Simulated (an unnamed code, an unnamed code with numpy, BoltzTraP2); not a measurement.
Entries from a set of simulations; values are calculated unless marked as measured.

**ScF3: polar coupling, polarons and model mobilities**

The structure is cubic, space group Pm-3m (No. 221). Conventional cell: a = 3.973 Å, b = 3.973 Å, c = 3.973 Å, α = 90.00°, β = 90.00°, γ = 90.00°. Sc has 6 F at 1.99 Å nearest. Nearest to F lie 2 Sc at 1.99 Å. Farther neighbours and most contacts between anions are not listed.

```xyz
4
Lattice="3.9729 0.0000 0.0000 0.0000 3.9729 0.0000 0.0000 0.0000 3.9729" Properties=species:S:1:pos:R:3 pbc="T T T"
Sc    0.0000    0.0000    0.0000
F     1.9864    0.0000    0.0000
F     0.0000    1.9864    0.0000
F     0.0000    0.0000    1.9864
```

```yaml
method: DFT LDA, scalar-relativistic, plane waves, PAW
program: the unnamed code and the unnamed code with numpy post-processing
settings_of_one_run: cutoff 420 eV, 6×6×6 k-mesh, fixed occupations
cost: 3 runs, 40 s in all on 2 threads of Arm Neoverse V1, shared host (the runs of this entry)
notes: The continuum model cannot tell whether a carrier traps itself on a few atoms, as holes do in many halides and oxides. These are closed-form models on parabolic, isotropic bands, good for trends. They leave out intervalley, optical deformation and piezoelectric scattering, so where polar coupling is weak the mobilities can be several times too high, for holes up to ten times. Semilocal functionals usually give gaps that are too small, and light masses that are too light along with them. Without spin–orbit coupling the valence top is threefold; the coupling would split off one band and change the heavy-hole masses.
electron_polaron: α = 7.37, binding 665 meV, Hellwarth mobility (polar modes) 0.935 cm²/Vs at 300 K
hole_polaron: α = 17.1, binding 2600 meV, Hellwarth mobility (polar modes) 2.16 cm²/Vs at 300 K
```

Both carriers couple strongly (α over 6): the continuum model fails near the lattice spacing, and a small polaron is likely. No relaxation-time mobility is given for the electron: its polar coupling is too strong for a scattering picture.

[Launcher and loader lines and one remark on files are left out of these logs.]

[Logs are printed without paths, hosts, clocks, repeated set-up lines and the standing remarks that a program may print on its own settings, such as how far it seeks lower states.]

[Hosts, paths, dates, database ids (printed as entryN), source tags and the programs' standing remarks are cut or masked in the printed files.]
